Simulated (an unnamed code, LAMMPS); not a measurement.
**Gaps and forces of glassy 85GeO2-15Al2O3 (mol %) (86 atoms) up the ladder of functionals**

Aim: see how levels and forces of glassy 85GeO2-15Al2O3 (mol %) (86 atoms) change from semilocal to hybrid functionals, and at what cost.

Method: Kohn-Sham DFT, PBE, PAW (set soft_2), plane waves, in the unnamed code.

Report form: the programs' logs are mostly left out.

### 1. Set-up

The cell holds 86 atoms: 22 Ge, 8 Al and 56 O. Cell: a = 10.611 Å, b = 10.611 Å, c = 10.611 Å, α = 90.0°, β = 90.0°, γ = 90.0°. 86 atoms (22 Ge, 8 Al, 56 O) placed at random at 3.55 g/cm³, melted at 4000 K for 10 ps at fixed volume with the Morse and Coulomb pair potential with partial charges (Pedone, Malavasi, Menziani, Cormack and Segre, J. Phys. Chem. B 110, 11780 (2006)). Quenched from 4000 K to 300 K at 25 K/ps and fixed volume, held 10 ps at zero pressure, then minimised at fixed cell.

Limits known from the start: The quench rate of 25 K/ps far exceeds what a furnace or splat quench reaches, so expect more defects and frozen-in strain than in a real sample. The network of bonds at the start is that of the classical potential that made the cell, and needn't be the one that DFT or experiment would give. Sampling is at Γ alone, for a cell whose shortest periodic width is 11 Å.

### 2. Making the structure

A classical potential makes the cell.

This step: classical MD, Morse and Coulomb pair potential with partial charges (Pedone, Malavasi, Menziani, Cormack and Segre, J. Phys. Chem. B 110, 11780 (2006)) (LAMMPS 22 Jul 2025 - Update 4).

in.lmp

```
# melt-quench of Ge22Al8O56
units metal
atom_style charge
boundary p p p
region box block 0 10.8211 0 10.8211 0 10.8211
create_box 3 box
mass 1 72.6300   # Ge
mass 2 26.9815   # Al
mass 3 15.9990   # O
create_atoms 1 random 22 322413 NULL overlap 1.5 maxtry 2000
create_atoms 2 random 8 322420 NULL overlap 1.5 maxtry 2000
create_atoms 3 random 56 322427 NULL overlap 1.5 maxtry 2000
pair_style hybrid/overlay pedone 5.5 coul/long 8.0
pair_coeff * * coul/long
pair_coeff 1 3 pedone 0.158118 2.294230 2.261313 5   # Ge-O
pair_coeff 2 3 pedone 0.361581 1.900442 2.164818 0.9   # Al-O
pair_coeff 3 3 pedone 0.042395 1.379316 3.618701 22   # O-O
set type 1 charge 2.4
set type 2 charge 1.8
set type 3 charge -1.2
kspace_style pppm 1.0e-4
neigh_modify delay 0 every 1 check yes
thermo_style custom step time temp pe press density
thermo_modify norm yes
timestep 0.002
thermo 100
min_style cg
minimize 1e-4 1e-4 200 2000
reset_timestep 0
velocity all create 4000 322414 mom yes dist gaussian
fix lim all nve/limit 0.05
fix lan all langevin 4000 4000 0.2 322415 zero yes
thermo 500
run 1000 post no
# [... 10 lines left out ...]
thermo 1666
fix md all npt temp 300 300 0.2 iso 0 0 2
run 5000 post no
unfix md
thermo 100
min_style cg
minimize 0 1e-3 2000 20000
write_dump all custom glass.dump id type xs ys zs modify sort id
```

The run is started by

```console
$ lmp -in in.lmp -log none -nocite
```

### 3. Plane-wave single point

The first run fixes the reference, at a cutoff of 420 eV.

input.yaml

```yaml
crystal:
  lattice:
    - [10.61135, 0.0, 0.0]
    - [0.0, 10.61135, 0.0]
    - [0.0, 0.0, 10.61135]
  atoms:
    - { symbol: Ge, position: [0.69156, 0.32319, 0.40961] }
    - { symbol: Ge, position: [0.30409, 0.47016, 0.71458] }
    - { symbol: Ge, position: [0.82227, 0.5285, 0.08053] }
    - { symbol: Ge, position: [0.51128, 0.00944, 0.75289] }
    - { symbol: Ge, position: [0.02603, 0.97174, 0.25878] }
    - { symbol: Ge, position: [0.71373, 0.73376, 0.88639] }
    - { symbol: Ge, position: [0.97924, 0.3131, 0.96774] }
    - { symbol: Ge, position: [0.6714, 0.79343, 0.56889] }
[... 74 atom lines left out ...]
    - { symbol: O, position: [0.43625, 0.58049, 0.20041] }
    - { symbol: O, position: [0.47312, 0.05161, 0.34363] }
    - { symbol: O, position: [0.1861, 0.92381, 0.98665] }
    - { symbol: O, position: [0.53718, 0.69426, 0.5411] }
kpoints:
  mp_grid: { grid: [1, 1, 1] }
hamiltonian:
  xc: pbe
scf:
  occupations: { method: fixed }
output:
  forces: true
  stress: true
  populations: true
  dos:
    method: { smearing: { sigma: 0.08 } }
    de: 0.1
    projected: { site_lists: { Al: [Al], Ge: [Ge], O: [O] } }
  eigenvalues: true
  write_density: true
  write_potential: true
  volumetric_format: npy
```

The run is started by

```console
$ dft run input.yaml --threads 4 --pin off --max-ram 8192MiB --backend cpu --events-out ev --progress --plain --runs-dir out
```

Wall time 22 s (4 threads of Arm Neoverse V2, shared host); peak memory 1.6 GiB.

Numbers from this run:

| Quantity | Value |
| --- | --- |
| free energy | -130573.8542 eV |
| free energy per atom | -1518.3006 eV/atom |
| SCF cycles | 9 |
| pressure | 8.607 GPa |
| r.m.s. force component | 0.8022 eV/Å |
| longest force | 2.482 eV/Å |
| Fermi energy | 4.089 eV |
| gap (highest filled to lowest empty level) | 2.07 eV |
| spilling of the projection | 0.005485 |

The r.m.s. force component of 0.80 eV/Å and the pressure of 8.6 GPa set the scale for the differences below.

### 4. Functional HSE06

HSE06 mixes in a quarter of exact exchange at short range, which counters self-interaction, at a higher cost.

This step: Kohn-Sham DFT, HSE06, PAW (set soft_2), plane waves (unnamed code).

Edit input.yaml of step 3 so:

```diff
@@ -10,3 +10,3 @@
 hamiltonian:
-  xc: pbe
+  xc: hse06
 scf:
@@ -22,4 +22 @@
   eigenvalues: true
-  write_density: true
-  write_potential: true
-  volumetric_format: npy
```

It took 6.3 min on 4 threads; peak memory 4.1 GiB; 24 min of CPU time.

The program notes that the exchange threshold is loose for the stress and the SCF threshold is loose for the stress.

Forces differ from the reference by 191 meV/Å r.m.s., 24 % of their size; the pressure by -5.9 GPa and the gap by +1.8 eV. It took 6.3 min and 20 cycles; the reference's time can't be set against it, since the two runs asked for unlike analyses.

Numbers from this run:

| Quantity | Value |
| --- | --- |
| free energy | -130590.7684 eV |
| free energy per atom | -1518.4973 eV/atom |
| SCF cycles | 20 |
| pressure | 2.714 GPa |
| r.m.s. force component | 0.7275 eV/Å |
| longest force | 2.341 eV/Å |
| Fermi energy | 2.849 eV |
| gap (highest filled to lowest empty level) | 3.836 eV |
| spilling of the projection | 0.005717 |

Length of the force by element and coordination:

```csv
element,coordination,atoms,mean length of the force (eV/Å),spread,least,most
Al,all,8,1.07,0.224,0.783,1.52
Al,3,1,0.783,0,0.783,0.783
Al,4,7,1.11,0.21,0.821,1.52
Ge,all,22,1.49,0.477,0.496,2.34
O,all,56,1.07,0.390,0.450,2.16
O,2,49,1.05,0.341,0.450,1.90
O,3,7,1.28,0.598,0.479,2.16
```

Löwdin charges by element and coordination (they lack the spilled electrons, 0.044 e an atom on average):

```csv
element,coordination,atoms,mean charge (e),spread,least,most
Al,all,8,1.43,0.0296,1.39,1.50
Al,3,1,1.50,0,1.50,1.50
Al,4,7,1.42,0.015,1.39,1.44
Ge,all,22,1.74,0.0153,1.70,1.77
O,all,56,-0.819,0.0357,-0.939,-0.749
O,2,49,-0.819,0.0362,-0.939,-0.749
O,3,7,-0.814,0.0313,-0.853,-0.77
```

Density of states as counts of states in windows of 1 eV (from the Fermi level), total and the larger projections:

```csv
from (eV),to (eV),total,O p,Ge p
-18,-17,6.5,0.0,0.5
-17,-11,0.0,0.0,0.0
-11,-10,5.9,3.5,0.1
-10,-9,10.1,6.1,0.4
-9,-8,13.3,8.5,0.9
-8,-7,10.7,7.2,1.0
-7,-6,18.4,13.6,2.5
-6,-5,37.9,28.9,6.7
-5,-4,30.0,24.2,3.5
-4,-3,33.3,28.8,2.0
-3,-2,61.4,56.7,1.7
-2,-1,74.6,71.6,0.9
-1,0,38.8,37.7,0.3
0,1,1.5,1.4,0.0
1,3,0.0,0.0,0.0
3,4,2.0,0.1,0.2
4,5,2.0,0.3,0.4
```

The curve was stored every 0.100 eV, coarse against its broadening of 0.08 eV, so these counts are rough.

With fixed occupations the program's Fermi level is the highest filled level; weight inside the gap is the broadening of levels at its edges.

Between -26 and -18 eV lie 134 more states.

The stored curve holds about 476 of the 668 electrons; the rest, give or take the few that broadening carries across the Fermi level, lie in deeper levels below its range.

The levels nearest the highest filled one (over half full), pooled over k-points and spins:

```csv
level less the highest filled one (eV),occupation
-0.615,2
-0.46,2
-0.421,2
-0.353,2
-0.174,2
0,2
3.84,0
4.83,0
5.66,0
5.84,0
5.99,0
6.05,0
```

### 5. Functional r2SCAN (500 eV)

The meta-GGA r2SCAN uses the kinetic energy density as well as the density and its gradient. Besides, the cutoff goes from 420 to 500 eV.

This step: Kohn-Sham DFT, r2SCAN, PAW (set soft_2), plane waves (unnamed code).

Edit input.yaml of step 4 so:

```diff
@@ -10,3 +10,3 @@
 hamiltonian:
-  xc: hse06
+  xc: r2scan
 scf:
```

Elapsed: 42 s, on 4 threads; peak memory 3.4 GiB; 2.7 min of CPU time.

Forces differ from the reference by 156 meV/Å r.m.s., 19 % of their size; the pressure by -5.9 GPa and the gap by +0.58 eV. It took 42 s and 9 cycles; the reference's time can't be set against it, since the two runs asked for unlike analyses.

### 6. Functional LDA

LDA has no gradient correction and tends to overbind.

This step: Kohn-Sham DFT, LDA, PAW (set soft_2), plane waves (unnamed code).

Edit input.yaml of step 5 so:

```diff
@@ -10,3 +10,3 @@
 hamiltonian:
-  xc: r2scan
+  xc: lda
 scf:
```

The job ended after 19 s (4 threads; peak memory 1.5 GiB).

Forces differ from the reference by 193 meV/Å r.m.s., 24 % of their size; the pressure by -8.5 GPa and the gap by -0.12 eV.

### 7. Functional PBE0

PBE0 mixes in a quarter of exact exchange at all ranges.

This step: Kohn-Sham DFT, PBE0, PAW (set soft_2), plane waves (unnamed code).

Edit input.yaml of step 6 so:

```diff
@@ -10,3 +10,3 @@
 hamiltonian:
-  xc: lda
+  xc: pbe0
 scf:
```

It took 6.6 min on 4 threads; peak memory 4.1 GiB; 25 min of CPU time.

Forces differ from the reference by 191 meV/Å r.m.s., 24 % of their size; the pressure by -6.0 GPa and the gap by +2.5 eV. It took 6.6 min and 19 cycles; the reference's time can't be set against it, since the two runs asked for unlike analyses.

### 8. Functional PBEsol

PBEsol restores the gradient expansion of exchange for slowly varying densities and usually gives shorter bonds in solids than PBE.

This step: Kohn-Sham DFT, PBEsol, PAW (set soft_2), plane waves (unnamed code).

Edit input.yaml of step 7 so:

```diff
@@ -10,3 +10,3 @@
 hamiltonian:
-  xc: pbe0
+  xc: pbesol
 scf:
```

Elapsed: 21 s, on 4 threads; peak memory 1.6 GiB.

Forces differ from the reference by 95 meV/Å r.m.s., 12 % of their size; the pressure by -4.0 GPa and the gap by -0.050 eV.

### 9. Functional B3LYP

B3LYP mixes in a fifth of exact exchange at all ranges, with LYP correlation.

This step: Kohn-Sham DFT, B3LYP, PAW (set soft_2), plane waves (unnamed code).

Edit input.yaml of step 8 so:

```diff
@@ -10,3 +10,3 @@
 hamiltonian:
-  xc: pbesol
+  xc: b3lyp
 scf:
```

Wall time 5.5 min (4 threads); peak memory 4.1 GiB; 21 min of CPU time.

Forces differ from the reference by 134 meV/Å r.m.s., 17 % of their size; the pressure by -3.2 GPa and the gap by +2.0 eV. It took 5.5 min and 17 cycles; the reference's time can't be set against it, since the two runs asked for unlike analyses.

### 10. All settings compared

Each row is set against the plane-wave reference (Kohn-Sham DFT, PBE, PAW (set soft_2), plane waves; r.m.s. force component 0.802 eV/Å). Times are for 4 threads of Arm Neoverse V2, shared host. The reference's time includes grids, which some other runs skip.

```csv
run,"Δ force, r.m.s. (meV/Å)",share of r.m.s. force (%),Δ pressure (GPa),Δ gap (eV),cycles,time,host memory (GiB)
reference,-,-,-,-,9,22 s,1.6
functional HSE06,191,23.8,-5.89,1.77,20,6.3 min,4.1
functional r2SCAN (500 eV),156,19.4,-5.86,0.584,9,42 s,3.4
functional LDA,193,24.1,-8.51,-0.117,10,19 s,1.5
functional PBE0,191,23.8,-5.97,2.53,19,6.6 min,4.1
functional PBEsol,95.3,11.9,-3.96,-0.0504,10,21 s,1.6
functional B3LYP,134,16.7,-3.20,1.99,17,5.5 min,4.1
```

### 11. What the reference run shows

With the settings judged, the reference run is read for its physics.

Neighbours are counted within 2.08 Å (O-Ge), 2.33 Å (O-Al).

Length of the force by element and coordination:

```csv
element,coordination,atoms,mean length of the force (eV/Å),spread,least,most
Al,all,8,1.00,0.210,0.732,1.44
Al,3,1,0.732,0,0.732,0.732
Al,4,7,1.04,0.196,0.833,1.44
Ge,all,22,1.34,0.421,0.550,2.07
O,all,56,1.35,0.471,0.533,2.48
O,2,49,1.33,0.438,0.533,2.48
O,3,7,1.50,0.637,0.541,2.34
```

Löwdin charges by element and coordination (they lack the spilled electrons, 0.043 e an atom on average):

```csv
element,coordination,atoms,mean charge (e),spread,least,most
Al,all,8,1.37,0.0255,1.34,1.43
Al,3,1,1.43,0,1.43,1.43
Al,4,7,1.37,0.0149,1.34,1.39
Ge,all,22,1.65,0.0161,1.61,1.68
O,all,56,-0.779,0.0365,-0.900,-0.710
O,2,49,-0.779,0.037,-0.900,-0.710
O,3,7,-0.778,0.0329,-0.817,-0.733
```

States in the cell by windows of 1 eV, zero at the Fermi level; the larger projections on atomic orbitals stand beside the total:

```csv
from (eV),to (eV),total,O p,Ge p,Ge s
-10,-9,11.4,6.7,0.4,3.5
-9,-8,10.2,6.2,0.6,2.4
-8,-7,13.5,8.6,1.1,2.4
-7,-6,16.0,11.5,2.1,0.8
-6,-5,38.1,28.7,6.9,0.3
-5,-4,30.6,24.2,3.8,0.2
-4,-3,29.5,24.9,2.0,0.1
-3,-2,58.7,53.2,2.2,0.2
-2,-1,78.4,74.7,1.2,0.1
-1,0,45.6,44.1,0.4,0.0
0,1,1.6,1.6,0.0,0.0
1,2,0.0,0.0,0.0,0.0
2,3,2.4,0.3,0.3,1.0
3,4,4.8,1.0,0.8,1.9
4,5,12.0,2.3,1.8,4.2
```

The curve was stored every 0.100 eV, coarse against its broadening of 0.08 eV, so these counts are rough.

With fixed occupations the program's Fermi level is the highest filled level; weight inside the gap is the broadening of levels at its edges.

Between -26 and -10 eV lie 334 more states.

The levels nearest the highest filled one (over half full), pooled over k-points and spins:

```csv
level less the highest filled one (eV),occupation
-0.56,2
-0.426,2
-0.369,2
-0.339,2
-0.144,2
0,2
2.07,0
3.00,0
3.76,0
3.94,0
4.10,0
4.16,0
```

Valence density in the bc plane at fractional x = 0.418, with atoms of Ge and Al and O within 0.2 Å of it. It is the smooth field of the valence electrons, not physical close to the nuclei.

Ten steps, logarithmic in the rise over the least value, from '0' (0 e/Å³) to '9' (25 e/Å³), each cell a mean:
```
001222111000000000011222111111
100011000000000000001477323443
200000000000111100002699535664
200000000001344210001476334664
111121000002466410002332112332
123453100001455310013443100111
124675200001222110013443100011
124664200000011110002332111111
001232100000123321001111112211
000000000000135542000000011110
000000000000135542100100001000
000000000000023321000100000000
000011111000001100000000000000
011135632100000000000000000000
233359962100000000000000000001
344347852100000000000000000001
233222321000000001100000000001
111101222100000134320000000011
100001222100000256631000001221
100000122100000256631000012453
210000123310000134320000014675
210001258731100011100000013665
101122268731110000000000001332
001232234311100000011110000111
```
Columns run along b (10.6 Å), rows up along c (10.6 Å). Atoms in or near the plane, at fractional coordinates: Ge at (0.76, 0.89), Ge at (0.19, 0.38), Al at (0.77, 0.59), O at (0.92, 0.87), O at (0.93, 0.13), O at (0.13, 0.71), O at (0.58, 0.20).

[end of part 1 of 2]

[Logs are printed without paths, hosts, clocks, repeated set-up lines and the standing remarks that a program may print on its own settings, such as how far it seeks lower states.]

[Hosts, paths, dates, database ids (printed as entryN), source tags and the programs' standing remarks are cut or masked in the printed files.]
